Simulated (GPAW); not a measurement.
Planning a run of GPAW 26.7.0 on NaNbSe2 (P6_3/mmc). The input:

```python
import json
import numpy as np
from gpaw.mpi import world
from gpaw.response.g0w0 import G0W0

gw = G0W0('full.gpw',
    filename='gw',
    kpts=[0, 1, 2],
    bands=(30, 34),
    ecut=50,
    nbands=129,
    integrate_gamma='WS',
    ppa=True)
gw.calculate()
res = {mode: {k: v for k, v in r.items() if k != 'sigma_eskwn'}
       for mode, r in gw.all_results.items()}

if world.rank == 0:
    with open('result.json', 'w') as f:
        json.dump(res, f, default=lambda x: x.tolist())
```

```sh
mpirun -n 4 gpaw python run.py
```

The stored states that it reads are on a 3×3×1 mesh. Symmetry: P6_3/mmc, No. 194, hexagonal system. Conventional cell: a = 3.476 Å, b = 3.476 Å, c = 15.366 Å, α = 90.00°, β = 90.00°, γ = 120.00°. Nearest to Na lie 6 Se at 2.95 Å. Nearest to Nb lie 6 Se at 2.61 Å. Nearest to Se lie 3 Nb at 2.61 Å and 3 Na at 2.95 Å. Farther neighbours and most contacts between anions are not listed.

Q: Estimate wall time and host memory on 4 MPI ranks of Arm Neoverse V2, shared host.

It took 16 s; on shared hardware allow 8.1 s to 33 s. Peak host memory was 1.5 GiB.

The screening grows as filled bands × empty bands × pairs of k points, times the square of the screening basis for the matrix.

[Paths, hosts, dates, memory and timing lines, banners, echoed tables and standing remarks are left out of the program output.]

[Logs are printed without paths, hosts, clocks, repeated set-up lines and the standing remarks that a program may print on its own settings, such as how far it seeks lower states.]

[Runs of the session that timed out or met a known fault of the program may be left out.]

[Hosts, paths, dates, database ids (printed as entryN), source tags and the programs' standing remarks are cut or masked in the printed files.]
